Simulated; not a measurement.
# MgB2 (P6/mmm): cost and accuracy of phonon frequencies, part 2 of 3

Which level is worth its cost for the vibrations of MgB2 (P6/mmm)?

DFT PBEsol, scalar-relativistic, plane waves, PAW; PAW set soft_1 (the session's first sound run).

So far. Step 3 (Relaxing to small forces for the phonons): The forces vanish by symmetry and the pressure is 0.002 GPa, within the tolerances set. The cell now holds 9.48 Å³/atom.

## 4. Phonons at this level, cutoff 420 eV, level PBEsol, PAW; PAW set soft 1

Phonons at the base level, against which the other rungs are read.

Input file input.yaml:

```yaml
crystal:
  lattice:
    - [3.0620590484, 0.0, 0.0]
    - [-1.5310295242, 2.6518209238, 0.0]
    - [0.0, 0.0, 3.5030837049]
  atoms:
    - { symbol: Mg, position: [0.0, 0.0, 0.0] }
    - { symbol: B, position: [0.3333333333, 0.6666666667, 0.5] }
    - { symbol: B, position: [0.6666666667, 0.3333333333, 0.5] }
kpoints:
  mp_grid: { grid: [15, 15, 12] }
hamiltonian:
  xc: pbesol
  pseudopotentials: { kind: paw, paw: { folder: soft_1 }, xc_functional: pbe }
scf:
  occupations: { method: methfessel_paxton, width: 0.2 }
output:
  eigenvalues: true
phonons:
  method: dfpt
```

Started as:

```console
$ dft run input.yaml --threads 4 --pin off --max-ram 16384MiB --backend cpu --events-out ev --progress --plain --runs-dir out
```

Numbers of over 12 decimals in the logs are rounded to 6 here.

Output:

```text
zone centre: on kpoints.mp_grid the ground state, and the responses unless they are solved on pairs of k-points, stand on 448 of the mesh's 2700 k-points, reduced under 4 symmetry operations, with k and −k counted as one. Each operation leaves every solved displacement unchanged or reverses it
[...]
Crystal: 3 atoms, lattice volume = 28.445 Å³
Basis set: ecut = 420 eV, 563 PW (Γ), exchange–correlation on 48×48×48 points (8 copies of the dense FFT grid, shifted against one another)
Bands: 12, of which v1, the nominal top of the filled ones, is band 8 counted from 1 (7 counted from 0)
Symmetry: 24 space group operations
k-points: 448 of 2700 (irreducible under 4 space group operations, time reversal used)
[...]
SCF iter   1: F=—  HF=-2218.801931 eV  |F-HF|=—  |Δ(HF+E_count)|=         —  Δρ=7.77e-2  dr2=2.86e0  ethr=3.10e-3  ⟨swp⟩=5.0  Hψ=27612  notcnv=0
[...]
SCF iter   9: F=-2217.792730 eV  HF=-2217.792730 eV  |F-HF|=4.55e-13  |Δ(HF+E_count)|=  6.18e-11  S|Δr|=    0.00e0  Δρ=5.33e-8  dr2=4.00e-13  ethr=1.00e-12  ⟨swp⟩=5.4  Hψ=22494  notcnv=0
the search or the solves at the SCF's close seem to have found levels that the self-consistency loop had missed (the run counts 9). By its estimate they hold under 1e-12 electrons; where the run keeps them, the occupations were computed again with them
SCF 1 converged in 9 iterations: F = -2217.792730 eV  dr2 = 4.00e-13
[...]
DFPT response loops at Γ: preconditioner auto → Kerker (q_TF=auto, 2.479 Å⁻¹) (partly filled bands, converged f_vac=0.000); β = 1.00, the filter's whole step (`scf.mixing.beta` (0.50) is not read by the response loops under this deck's `scf.mixing.preconditioner`; to damp them name `kerker` or `kerker_dos`, under which they read `scf.mixing.beta`, and type it under 1.00, their step now; both keys bind the ground state too); Broyden in place of MSR1
SCF converged after 9 iterations
[...]
Free energy (F): -2217.792730 eV
[...]
Internal energy: -2217.791397 eV  (E = F + TS)
E sigma→0 (E₀):  -2217.792397 eV
Entropy (-TS):   -0.001334 eV (-0.445 meV/atom)
Fermi energy:    9.339376 eV
[...]
--- Band table (eV; the first three rows and the last of 448) ---
  k-point 0: bands = [... 4 lower, -3.1756, 6.3587, 9.7459, 9.7459, 10.9907, 15.7282, 15.7282, 17.6962]
  k-point 1: bands = [... 4 lower, -3.1140, 5.8674, 9.7697, 9.7697, 11.6236, 15.7481, 15.7481, 17.6767]
  k-point 2: bands = [... 4 lower, -2.9340, 4.8426, 9.8356, 9.8356, 13.0717, 15.8035, 15.8035, 17.6243]
  k-point 447: bands = [... 4 lower, 0.7191, 4.6416, 4.9351, 5.8565, 9.6697, 14.6586, 18.0610, 20.1738]
--- Phonons (Γ-DFPT): 4 representative perturbations + reference, on 448 of 2700 k-points (Σ response iterations 12) ---
  k mesh reduced under 4 symmetry operations, with k and −k counted as one. Each operation leaves every solved displacement unchanged or reverses it
  ASR residual: 7.044e-5 → 0.000e0 eV/Å²; symmetrization residual: 9.108e-7 eV/Å²
  ASR residual per site (eV/Å²): 7.04e-5 1.48e-5 1.48e-5
  Γ frequencies (cm⁻¹): 0.00 0.00 0.00 339.07 339.07 407.95 590.63 590.63 691.68
  non-analytic LO–TO correction: not included (Born effective charges unavailable; polar crystals: no LO–TO splitting at Γ)
```

Elapsed: 15 s, on 4 threads of Arm Neoverse V1, shared host; peak memory 0.71 GiB.

Reading the cycles: dr2 is the Hartree energy of the density residual (eV), the measure of convergence; HF is the Harris–Foulkes estimate of the energy, which meets the free energy F at convergence.

Numbers from this step:

| Item | Value |
| --- | --- |
| sum-rule residual before enforcement | 7.04e-5 eV/Å² |
| point group | 6/mmm |
| highest optical mode at the zone centre (no LO-TO term) | 691.7 cm⁻¹ |
| lowest optical zone-centre mode | 339.1 cm⁻¹ |

Patterns of degenerate modes are one choice out of their space. The modes at Γ (shares of kinetic energy by element, %):

| mode | frequency (cm⁻¹) | symmetry | Mg % | B % |
| --- | --- | --- | --- | --- |
| 1 | 0.0 | acoustic | 53 | 47 |
| 2 | 0.0 | acoustic | 53 | 47 |
| 3 | 0.0 | acoustic | 53 | 47 |
| 4 | 339.1 | E1u | 47 | 53 |
| 5 | 339.1 | E1u | 47 | 53 |
| 6 | 407.9 | A2u | 47 | 53 |
| 7 | 590.6 | E2g | 0 | 100 |
| 8 | 590.6 | E2g | 0 | 100 |
| 9 | 691.7 | B1g | 0 | 100 |

Displacements in mode 5 (339.1 cm⁻¹), the largest set to 1:
```
Mg1  0.89  0.00  0.00
B2  -1.00  0.00  0.00
B3  -1.00  0.00  0.00
```

Displacements in mode 9 (691.7 cm⁻¹), the largest set to 1:
```
Mg1  0.00  0.00  0.00
B2   0.00  0.00  1.00
B3   0.00  0.00 -1.00
```

Acoustic zeros apart, the lowest mode solved is real, 339 cm⁻¹.

## 5. Relaxation at the next level, cutoff 420 eV, level LDA, PAW; PAW set soft 1

LDA is the simplest rung. It overbinds, so a smaller cell is to be expected. The cell is relaxed at this level first, starting from the base cell; the level goes from PBEsol, PAW; PAW set soft_1 to LDA, PAW; PAW set soft_1.

This step: DFT LDA, scalar-relativistic, plane waves, PAW; PAW set soft_1.

input.yaml, the sections that differ from step 4:

```yaml
hamiltonian:
  xc: lda
  pseudopotentials: { kind: paw, paw: { folder: soft_1 }, xc_functional: pbe }
output:
  forces: true
  stress: true
  eigenvalues: true
relax:
  adjacent_minimum: "off"
  f_tol: 0.001
  max_steps: 60
  cell: { stress_tol: 0.01 }
# crystal, kpoints, scf: as in step 4
# phonons: removed
```

Output:

```text
[...]
Crystal: 3 atoms, lattice volume = 28.445 Å³
Basis set: ecut = 420 eV, 563 PW (Γ)
Bands: 12, of which v1, the nominal top of the filled ones, is band 8 counted from 1 (7 counted from 0)
Symmetry: 24 space group operations
[...]
k-points: 189 of 2700
[...]
k-point 188: bands = [... 4 lower, 3.2065, 3.2065, 4.1667, 7.4395, 7.4395, 13.2108, 21.4414, 21.9186]
--- Relaxed structure (6 steps of the walk, 6 accepted, 2 SCFs on fresh bases) ---
[...]
cell:  # Å, volume = 27.5906 Å³
    - [3.034707, 0.0, 0.0]
    - [-1.517353, 2.628133, 0.0]
    - [0.0, 0.0, 3.459374]
  atoms:
    - { symbol: Mg, position: [0, 0, 0.0] }
    - { symbol: B, position: [0.333333, 0.666667, 0.5] }
    - { symbol: B, position: [0.666667, 0.333333, 0.5] }
[key lines of the parts left out:]
SCF converged after 4 iterations
Free energy (F): -2201.599461 eV
Fermi energy:    9.509965 eV
P = ⅓ Tr σ = -0.0007 GPa (-0.007 kbar)
```

The job ended after 8.3 s (4 threads; peak memory 0.36 GiB).

Step by step:

| step | energy less that of the first step (eV) | largest force component (eV/Å) | pressure (GPa) | volume (Å³) |
| --- | --- | --- | --- | --- |
| 1 | 0.0000 | 0.0000 | -4.60 | 28.45 |
| 2 | -0.0113 | 0.0000 | -1.66 | 27.88 |
| 3 | -0.0130 | 0.0000 | 0.08 | 27.59 |
| 4 | -0.0130 | 0.0000 | 0.00 | 27.60 |
| 5 | -0.0130 | 0.0000 | 0.00 | 27.60 |
| 6* | -0.0124 | 0.0000 | -0.03 | 27.60 |
| 7 | -0.0124 | 0.0000 | 0.00 | 27.59 |
| 8* | -0.0124 | 0.0000 | 0.00 | 27.59 |

Relaxation steps marked * repeat the geometry before them on a plane-wave basis chosen anew for their cell, so energy and pressure can jump there.

Forces are held to the 24 operations that the run works with; a distortion that breaks them can't arise in this run.

| conventional cell, symmetrised | before | after | change |
| --- | --- | --- | --- |
| a (Å) | 3.062 | 3.035 | -0.9 % |
| b (Å) | 3.062 | 3.035 | -0.9 % |
| c (Å) | 3.503 | 3.459 | -1.2 % |
| volume (Å³/atom) | 9.48 | 9.20 | -3.0 % |

The relaxed structure:

```cif
data_structure
_symmetry_space_group_name_H-M 'P 1'
_symmetry_Int_Tables_number 1
_cell_length_a 3.0347
_cell_length_b 3.0347
_cell_length_c 3.4594
_cell_angle_alpha 90.000
_cell_angle_beta 90.000
_cell_angle_gamma 120.000
_cell_volume 27.59
loop_
_atom_site_label
_atom_site_type_symbol
_atom_site_fract_x
_atom_site_fract_y
_atom_site_fract_z
_atom_site_occupancy
Mg1 Mg 0.00000 0.00000 0.00000 1
B2 B 0.33333 0.66667 0.50000 1
B3 B 0.66667 0.33333 0.50000 1
```

This step gave:

```
pressure        : -6.98e-4 GPa
volume per atom : 9.197 Å³
```

The volume is 9.20 Å³/atom, -3.0 % against the base level.

## 6. Phonons at this level, cutoff 420 eV, level LDA, PAW; PAW set soft 1

Phonons at this level's own cell.

input.yaml, the sections that differ from step 5:

```yaml
crystal:
  lattice:
    - [3.0347067731, 0.0, 0.0]
    - [-1.5173533866, 2.6281331586, 0.0]
    - [0.0, 0.0, 3.4593742411]
  atoms:
    - { symbol: Mg, position: [0.0, 0.0, 0.0] }
    - { symbol: B, position: [0.3333333333, 0.6666666667, 0.5] }
    - { symbol: B, position: [0.6666666667, 0.3333333333, 0.5] }
output:
  eigenvalues: true
phonons:
  method: dfpt
# kpoints, hamiltonian, scf: as in step 5
# relax: removed
```

Output:

```text
[...]
Crystal: 3 atoms, lattice volume = 27.591 Å³
Basis set: ecut = 420 eV, 539 PW (Γ), exchange–correlation on 48×48×48 points (8 copies of the dense FFT grid, shifted against one another)
Bands: 12, of which v1, the nominal top of the filled ones, is band 8 counted from 1 (7 counted from 0)
Symmetry: 24 space group operations
k-points: 448 of 2700 (irreducible under 4 space group operations, time reversal used)
[...]
k-point 2: bands = [... 4 lower, -2.8189, 4.9870, 9.9935, 9.9935, 13.4266, 16.0638, 16.0638, 18.0811]
  k-point 447: bands = [... 4 lower, 0.9110, 4.8430, 5.0405, 5.9976, 9.8350, 14.9268, 18.4449, 20.6162]
[...]
ASR residual: 4.692e-5 → 0.000e0 eV/Å²; symmetrization residual: 1.077e-6 eV/Å²
  ASR residual per site (eV/Å²): 4.69e-5 1.64e-5 1.64e-5
  Γ frequencies (cm⁻¹): 0.00 0.00 0.00 346.30 346.30 414.65 596.44 596.44 708.41
[...]
[key lines of the parts left out:]
SCF converged after 9 iterations
Free energy (F): -2201.599461 eV
Fermi energy:    9.509965 eV
```

The job ended after 15 s (4 threads; peak memory 0.69 GiB).

The highest optical mode at the zone centre (no LO-TO term) is 708.4 cm⁻¹, +16.7 cm⁻¹ against the base run, at a volume -3.0 % from the base. Acoustic zeros apart, the lowest mode solved is real, 346 cm⁻¹.

## 7. Relaxation at the next level, cutoff 420 eV, level PBE, PAW; PAW set soft 1

PBE is the common GGA; it tends to give cells a little large. The cell is relaxed at this level first, starting from the base cell; the level goes from PBEsol, PAW; PAW set soft_1 to PBE, PAW; PAW set soft_1.

This step: DFT PBE, scalar-relativistic, plane waves, PAW; PAW set soft_1.

Input file input.yaml:

```yaml
crystal:
  lattice:
    - [3.0620590484, 0.0, 0.0]
    - [-1.5310295242, 2.6518209238, 0.0]
    - [0.0, 0.0, 3.5030837049]
  atoms:
    - { symbol: Mg, position: [0.0, 0.0, 0.0] }
    - { symbol: B, position: [0.3333333333, 0.6666666667, 0.5] }
    - { symbol: B, position: [0.6666666667, 0.3333333333, 0.5] }
kpoints:
  mp_grid: { grid: [15, 15, 12] }
hamiltonian:
  xc: pbe
  pseudopotentials: { kind: paw, paw: { folder: soft_1 } }
scf:
  occupations: { method: methfessel_paxton, width: 0.2 }
output:
  forces: true
  stress: true
  eigenvalues: true
relax:
  adjacent_minimum: "off"
  f_tol: 0.001
  max_steps: 60
  cell: { stress_tol: 0.01 }
```

Output:

```text
[...]
Crystal: 3 atoms, lattice volume = 28.445 Å³
Basis set: ecut = 420 eV, 563 PW (Γ), exchange–correlation on 48×48×48 points (8 copies of the dense FFT grid, shifted against one another)
Bands: 12, of which v1, the nominal top of the filled ones, is band 8 counted from 1 (7 counted from 0)
Symmetry: 24 space group operations
[...]
k-points: 189 of 2700
[...]
k-point 188: bands = [... 4 lower, 2.8663, 2.8663, 4.0533, 7.2542, 7.2542, 12.8367, 20.9587, 21.2413]
--- Relaxed structure (6 steps of the walk, 6 accepted, 2 SCFs on fresh bases) ---
[...]
cell:  # Å, volume = 28.8779 Å³
    - [3.073111, 0.0, 0.0]
    - [-1.536556, 2.661392, 0.0]
    - [0.0, 0.0, 3.530848]
  atoms:
    - { symbol: Mg, position: [0, 0, 0.0] }
    - { symbol: B, position: [0.333333, 0.666667, 0.500000] }
    - { symbol: B, position: [0.666667, 0.333333, 0.500000] }
[key lines of the parts left out:]
SCF converged after 5 iterations
Free energy (F): -2236.023952 eV
Fermi energy:    9.236716 eV
P = ⅓ Tr σ = 0.0000 GPa (0.000 kbar)
```

Elapsed: 8.7 s, on 4 threads; peak memory 0.36 GiB.

Step by step:

```
step  energy less that of the first step (eV)  largest force component (eV/Å)  pressure (GPa)  volume (Å³)
   1                                   0.0000                          0.0000            2.18        28.45
   2                                  -0.0024                          0.0000            0.74        28.74
   3                                  -0.0026                          0.0000           -0.03        28.88
   4                                  -0.0026                          0.0000            0.00        28.88
   5                                  -0.0026                          0.0000            0.00        28.87
  6*                                  -0.0030                          0.0000            0.01        28.87
   7                                  -0.0030                          0.0000            0.00        28.88
  8*                                  -0.0030                          0.0000            0.00        28.88
```

Relaxation steps marked * repeat the geometry before them on a plane-wave basis chosen anew for their cell, so energy and pressure can jump there.

The run keeps the 24 symmetry operations that it works with, so distortions that break them were not tested.

| conventional cell, symmetrised | before | after | change |
| --- | --- | --- | --- |
| a (Å) | 3.062 | 3.073 | +0.4 % |
| b (Å) | 3.062 | 3.073 | +0.4 % |
| c (Å) | 3.503 | 3.531 | +0.8 % |
| volume (Å³/atom) | 9.48 | 9.63 | +1.5 % |

The relaxed structure:

```cif
data_structure
_symmetry_space_group_name_H-M 'P 1'
_symmetry_Int_Tables_number 1
_cell_length_a 3.0731
_cell_length_b 3.0731
_cell_length_c 3.5308
_cell_angle_alpha 90.000
_cell_angle_beta 90.000
_cell_angle_gamma 120.000
_cell_volume 28.88
loop_
_atom_site_label
_atom_site_type_symbol
_atom_site_fract_x
_atom_site_fract_y
_atom_site_fract_z
_atom_site_occupancy
Mg1 Mg 0.00000 0.00000 0.00000 1
B2 B 0.33333 0.66667 0.50000 1
B3 B 0.66667 0.33333 0.50000 1
```

The volume is 9.63 Å³/atom, +1.5 % against the base level.

The cell grew by 1.5 % in volume.

## 8. Phonons at this level, cutoff 420 eV, level PBE, PAW; PAW set soft 1

Phonons at this level's own cell.

input.yaml, the sections that differ from step 7:

```yaml
crystal:
  lattice:
    - [3.0731111949, 0.0, 0.0]
    - [-1.5365555974, 2.6613923634, 0.0]
    - [0.0, 0.0, 3.5308476752]
  atoms:
    - { symbol: Mg, position: [0.0, 0.0, 0.0] }
    - { symbol: B, position: [0.3333333333, 0.6666666667, 0.5] }
    - { symbol: B, position: [0.6666666667, 0.3333333333, 0.5] }
output:
  eigenvalues: true
phonons:
  method: dfpt
# kpoints, hamiltonian, scf: as in step 7
# relax: removed
```

Output:

```text
[...]
Crystal: 3 atoms, lattice volume = 28.878 Å³
Basis set: ecut = 420 eV, 563 PW (Γ), exchange–correlation on 48×48×48 points (8 copies of the dense FFT grid, shifted against one another)
Bands: 12, of which v1, the nominal top of the filled ones, is band 8 counted from 1 (7 counted from 0)
Symmetry: 24 space group operations
k-points: 448 of 2700 (irreducible under 4 space group operations, time reversal used)
[...]
k-point 2: bands = [... 4 lower, -2.9687, 4.7560, 9.7213, 9.7213, 12.8678, 15.7031, 15.7031, 17.4174]
  k-point 447: bands = [... 4 lower, 0.6321, 4.5346, 4.8968, 5.7892, 9.6066, 14.5284, 17.9095, 19.9604]
[...]
ASR residual: 9.769e-5 → 0.000e0 eV/Å²; symmetrization residual: 1.160e-6 eV/Å²
  ASR residual per site (eV/Å²): 9.77e-5 4.05e-5 4.05e-5
  Γ frequencies (cm⁻¹): 0.00 0.00 0.00 329.54 329.54 397.19 569.76 569.76 686.19
[...]
[key lines of the parts left out:]
SCF converged after 9 iterations
Free energy (F): -2236.023952 eV
Fermi energy:    9.236716 eV
```

Run time: 15 s. Hardware: 4 threads; peak memory 0.71 GiB.

Patterns of degenerate modes are one choice out of their space. Modes at Γ, with each element's share of the kinetic energy:

| mode | frequency (cm⁻¹) | symmetry | Mg % | B % |
| --- | --- | --- | --- | --- |
| 1 | 0.0 | acoustic | 53 | 47 |
| 2 | 0.0 | acoustic | 53 | 47 |
| 3 | 0.0 | acoustic | 53 | 47 |
| 4 | 329.5 | E1u | 47 | 53 |
| 5 | 329.5 | E1u | 47 | 53 |
| 6 | 397.2 | A2u | 47 | 53 |
| 7 | 569.8 | E2g | 0 | 100 |
| 8 | 569.8 | E2g | 0 | 100 |
| 9 | 686.2 | B1g | 0 | 100 |

The highest optical mode at the zone centre (no LO-TO term) is 686.2 cm⁻¹, -5.5 cm⁻¹ against the base run, at a volume +1.5 % from the base. Acoustic zeros apart, the lowest mode solved is real, 330 cm⁻¹.

## 9. Relaxation at the next level, cutoff 420 eV, level PBE+D3(BJ), PAW; PAW set soft 1

PBE is the common GGA; it tends to give cells a little large. A dispersion correction is added, which pulls weakly bound parts together and so changes the cell and the soft modes. The cell is relaxed at this level first, starting from the base cell; the level goes from PBEsol, PAW; PAW set soft_1 to PBE+D3(BJ), PAW; PAW set soft_1. More than one thing changes, so a shift can't be laid on one alone.

This step: DFT PBE+D3(BJ), scalar-relativistic, plane waves, PAW; PAW set soft_1.

Input file input.yaml:

```yaml
crystal:
  lattice:
    - [3.0620590484, 0.0, 0.0]
    - [-1.5310295242, 2.6518209238, 0.0]
    - [0.0, 0.0, 3.5030837049]
  atoms:
    - { symbol: Mg, position: [0.0, 0.0, 0.0] }
    - { symbol: B, position: [0.3333333333, 0.6666666667, 0.5] }
    - { symbol: B, position: [0.6666666667, 0.3333333333, 0.5] }
kpoints:
  mp_grid: { grid: [15, 15, 12] }
hamiltonian:
  xc: pbe
  dispersion: d3bj
  pseudopotentials: { kind: paw, paw: { folder: soft_1 } }
scf:
  occupations: { method: methfessel_paxton, width: 0.2 }
output:
  forces: true
  stress: true
  eigenvalues: true
relax:
  adjacent_minimum: "off"
  f_tol: 0.001
  max_steps: 60
  cell: { stress_tol: 0.01 }
```

Output:

```text
[...]
Crystal: 3 atoms, lattice volume = 28.445 Å³
Basis set: ecut = 420 eV, 563 PW (Γ), exchange–correlation on 48×48×48 points (8 copies of the dense FFT grid, shifted against one another)
Bands: 12, of which v1, the nominal top of the filled ones, is band 8 counted from 1 (7 counted from 0)
Symmetry: 24 space group operations
[...]
k-points: 189 of 2700
[...]
k-point 188: bands = [... 4 lower, 3.1902, 3.1902, 4.3077, 7.5597, 7.5597, 13.3951, 21.5846, 21.9177]
--- Relaxed structure (6 steps of the walk, 6 accepted, 2 SCFs on fresh bases) ---
[...]
cell:  # Å, volume = 27.9105 Å³
    - [3.046041, 0, 0.0]
    - [-1.523021, 2.637949, 0.0]
    - [0.0, 0.0, 3.473488]
  atoms:
    - { symbol: Mg, position: [0, 0, 0.0] }
    - { symbol: B, position: [0.333333, 0.666667, 0.500000] }
    - { symbol: B, position: [0.666667, 0.333333, 0.500000] }
[key lines of the parts left out:]
SCF converged after 5 iterations
Free energy (F): -2236.890617 eV
Fermi energy:    9.614320 eV
P = ⅓ Tr σ = 0.0005 GPa (0.005 kbar)
```

Elapsed: 8.6 s, on 4 threads; peak memory 0.36 GiB.

The steps of the relaxation:

| step | energy less that of the first step (eV) | largest force component (eV/Å) | pressure (GPa) | volume (Å³) |
| --- | --- | --- | --- | --- |
| 1 | 0.0000 | 0.0000 | -2.81 | 28.45 |
| 2 | -0.0044 | 0.0000 | -1.01 | 28.09 |
| 3 | -0.0051 | 0.0000 | 0.05 | 27.91 |
| 4 | -0.0051 | 0.0000 | 0.00 | 27.91 |
| 5 | -0.0051 | 0.0000 | 0.00 | 27.91 |
| 6* | -0.0047 | 0.0000 | -0.02 | 27.91 |
| 7 | -0.0047 | 0.0000 | 0.00 | 27.91 |
| 8* | -0.0047 | 0.0000 | 0.00 | 27.91 |

Relaxation steps marked * repeat the geometry before them on a plane-wave basis chosen anew for their cell, so energy and pressure can jump there.

The run keeps the 24 symmetry operations that it works with, so distortions that break them were not tested.

```
conventional cell, symmetrised  before  after  change
                         a (Å)   3.062  3.046  -0.5 %
                         b (Å)   3.062  3.046  -0.5 %
                         c (Å)   3.503  3.473  -0.8 %
              volume (Å³/atom)    9.48   9.30  -1.9 %
```

Final coordinates:

```xyz
3
Lattice="3.0460 0.0000 0.0000 -1.5230 2.6379 0.0000 0.0000 0.0000 3.4735" Properties=species:S:1:pos:R:3 pbc="T T T"
Mg    0.0000    0.0000    0.0000
B     0.0000    1.7586    1.7367
B     1.5230    0.8793    1.7367
```

The volume is 9.30 Å³/atom, -1.9 % against the base level.

The cell shrank by 1.9 % in volume.

(Continued in part 3 of 3.)

[Logs are printed without paths, hosts, clocks, repeated set-up lines and the standing remarks that a program may print on its own settings, such as how far it seeks lower states.]

[Hosts, paths, dates, database ids (printed as entryN), source tags and the programs' standing remarks are cut or masked in the printed files.]
